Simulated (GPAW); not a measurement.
# Energy-loss spectra of TePb at finite momentum

What would EELS show for TePb at finite q?

Calculated with GPAW 26.7.0; DFT, PBE, plane-wave PAW (GPAW data sets), scalar-relativistic, RPA, finite momentum transfer.

This is a report of a sequence of runs, with most program output left out.

## Step 1: The starting structure

Symmetry: Fm-3m, No. 225, cubic system. Conventional cell: a = 6.462 Å, b = 6.462 Å, c = 6.462 Å, α = 90.00°, β = 90.00°, γ = 90.00°. Pb has 6 Te at 3.23 Å nearest. Nearest to Te lie 6 Pb at 3.23 Å. Farther neighbours and most contacts between anions are not listed.

Structure file:

```cif
data_structure
_symmetry_space_group_name_H-M 'P 1'
_symmetry_Int_Tables_number 1
_cell_length_a 4.5693
_cell_length_b 4.5693
_cell_length_c 4.5693
_cell_angle_alpha 60.000
_cell_angle_beta 60.000
_cell_angle_gamma 60.000
_cell_volume 67.46
loop_
_atom_site_label
_atom_site_type_symbol
_atom_site_fract_x
_atom_site_fract_y
_atom_site_fract_z
_atom_site_occupancy
Pb1 Pb 0.00000 0.00000 0.00000 1
Te2 Te 0.50000 0.50000 0.50000 1
```

## Step 2: Ground state

The self-consistent density comes first; it also tells whether there is a gap, which decides the occupations and the need for a Drude term.

This step: DFT, PBE, plane-wave PAW (GPAW data sets), scalar-relativistic, ground state (GPAW 26.7.0).

The input, gs.py:

```python
from ase import Atoms
from ase.dft.bandgap import bandgap
from gpaw import GPAW, PW, FermiDirac

atoms = Atoms(['Pb', 'Te'],
              cell=[[0.000000000000, 3.231000000000, 3.231000000000],
                    [3.231000000000, 0.000000000000, 3.231000000000],
                    [3.231000000000, 3.231000000000, 0.000000000000]],
              scaled_positions=[[0.000000000000, 0.000000000000, 0.000000000000],
                                [0.500000000000, 0.500000000000, 0.500000000000]],
              pbc=[True, True, True])
atoms.calc = GPAW(mode=PW(500), xc='PBE', kpts={'size': (6, 6, 6), 'gamma': True},
                  occupations=FermiDirac(0.05), maxiter=150, txt='gs.txt')
print('energy (eV)', atoms.get_potential_energy())
print('Fermi level (eV)', atoms.calc.get_fermi_level())
print('valence electrons', atoms.calc.get_number_of_electrons())
print('gap (eV)', bandgap(atoms.calc, output=None)[0])
print('direct gap (eV)', bandgap(atoms.calc, direct=True, output=None)[0])
atoms.calc.write('gs.gpw')
```

Launch:

```bash
$ OMP_NUM_THREADS=1 python gs.py
```

Run time: 7.1 s. Hardware: 1 thread of Arm Neoverse V1, shared host; peak memory 0.14 GiB.

This step gave:

* energy: -7.795 eV
* Fermi energy: 6.044 eV
* gap on the k-mesh: 0.6922 eV
* direct gap on the mesh: 0.6922 eV
* electrons: 20

There is a gap, 0.69 eV on this mesh (points off the mesh can give less).

## Step 3: Bands for the response

At the fixed density, many empty bands are solved on the mesh of the response, since the spectrum sums over them.

This step: DFT, PBE, plane-wave PAW (GPAW data sets), scalar-relativistic, bands at fixed density (GPAW 26.7.0).

The input, nscf.py:

```python
from ase.dft.bandgap import bandgap
from gpaw import GPAW, FermiDirac

calc = GPAW('gs.gpw').fixed_density(kpts={'size': (9, 9, 9), 'gamma': True}, nbands=49, convergence={'bands': 43},
                                    occupations=FermiDirac(0.001), txt='nscf.txt')
print('gap (eV)', bandgap(calc, output=None)[0])
print('direct gap (eV)', bandgap(calc, direct=True, output=None)[0])
print('top band over the Fermi level (eV)', min(calc.get_eigenvalues(kpt=k)[42] for k in range(len(calc.get_ibz_k_points()))) - calc.get_fermi_level())
calc.write('full.gpw', mode='all')
```

Launch:

```bash
$ OMP_NUM_THREADS=1 python nscf.py
```

The job ended after 78 s (1 thread; peak memory 0.21 GiB).

This step gave:

* gap on the k-mesh: 0.8757 eV
* direct gap on the mesh: 0.8757 eV

## Step 4: Loss at finite momentum

The inverse dielectric function at finite momentum is what electrons and inelastic X-rays measure.

This step: DFT, PBE, plane-wave PAW (GPAW data sets), scalar-relativistic, RPA, finite momentum transfer (GPAW 26.7.0).

The input, eels.py:

```python
import numpy as np
from gpaw.response.df import DielectricFunction

df = DielectricFunction('full.gpw', frequencies={'type': 'nonlinear', 'domega0': 0.03, 'omega2': 8},
                        ecut=60,
                        eta=0.2,
                        nbands=43,
                        txt='df.txt')
for i, q_c in enumerate([[0.1111111111, 0.0000000000, 0.0000000000], [0.2222222222, 0.0000000000, 0.0000000000], [0.4444444444, 0.0000000000, 0.0000000000]]):
    df.get_eels_spectrum(xc='RPA', q_c=np.array(q_c), filename=f'eels_{i}.csv')
```

Launch:

```bash
$ OMP_NUM_THREADS=1 python eels.py
```

The job ended after 51 s (1 thread; peak memory 0.34 GiB).

Numbers from this step:

| Property | Result |
| --- | --- |
| centre of weight of the strongest loss peak in the window | 14.19 eV |

The loss function −Im 1/ε(q,E) has structure finer than the step of the table below, so its rows give means over 1 eV, whole bins alone (the curve runs from 0 to 27.8 eV). Peaks (eV: height): q = 0.19 Å⁻¹ 14.1: 2.38, 18.7: 1.06; q = 0.37 Å⁻¹ 15.0: 2.11, 18.7: 1.16; q = 0.75 Å⁻¹ 8.3: 0.706, 15.5: 1.22, 20.1: 1.51.

The momentum lies along (-0.58, 0.58, 0.58); shown as far as the bands summed reach, 28 eV; sum at mesh points, not converged in k. The loss function −Im 1/ε(q,E) by energy loss; means over each step:

| energy loss (eV) | q = 0.19 Å⁻¹ | q = 0.37 Å⁻¹ | q = 0.75 Å⁻¹ |
| --- | --- | --- | --- |
| 1 | 0.00516 | 0.00384 | 0.00255 |
| 2 | 0.0156 | 0.0136 | 0.00896 |
| 3 | 0.0310 | 0.0287 | 0.0234 |
| 4 | 0.0623 | 0.0451 | 0.0489 |
| 5 | 0.155 | 0.0847 | 0.0843 |
| 6 | 0.302 | 0.200 | 0.117 |
| 7 | 0.325 | 0.374 | 0.183 |
| 8 | 0.348 | 0.530 | 0.530 |
| 9 | 0.460 | 0.448 | 0.567 |
| 10 | 0.605 | 0.533 | 0.475 |
| 11 | 0.781 | 0.721 | 0.524 |
| 12 | 1.16 | 0.994 | 0.540 |
| 13 | 1.56 | 1.29 | 0.799 |
| 14 | 2.18 | 1.71 | 0.902 |
| 15 | 1.96 | 1.96 | 1.08 |
| 16 | 1.24 | 1.33 | 1.18 |
| 17 | 0.949 | 1.05 | 1.08 |
| 18 | 0.802 | 0.838 | 1.05 |
| 19 | 0.953 | 1.06 | 1.28 |
| 20 | 0.913 | 1.03 | 1.48 |
| 21 | 0.909 | 1.03 | 1.38 |
| 22 | 0.807 | 0.844 | 0.996 |
| 23 | 0.654 | 0.664 | 0.767 |
| 24 | 0.492 | 0.486 | 0.528 |
| 25 | 0.410 | 0.404 | 0.437 |
| 26 | 0.387 | 0.368 | 0.387 |
| 27 | 0.389 | 0.379 | 0.384 |

## Step 5: Summary of results

```json
{"centre of weight of the strongest loss peak in the window (loss at finite momentum, q = 0.19 per Å)": "14.2 eV"}
```

What this shows: At q = 0.19 Å⁻¹ the loss function has distinct maxima near 14.1 eV, 18.7 eV, 19.8 eV and 21.0 eV. Heights and fine structure depend on the k-mesh and the broadening typed. Spin-orbit coupling is left out although heavy atoms are present. The window ends at 28 eV, and stronger loss can lie above it. Excitons are missing, and the PBE gap sets the onset of loss too low as a rule.

[Machine, clock and banner lines and Python warnings are left out of the logs.]

[Logs are printed without paths, hosts, clocks, repeated set-up lines and the standing remarks that a program may print on its own settings, such as how far it seeks lower states.]

[Hosts, paths, dates, database ids (printed as entryN), source tags and the programs' standing remarks are cut or masked in the printed files.]
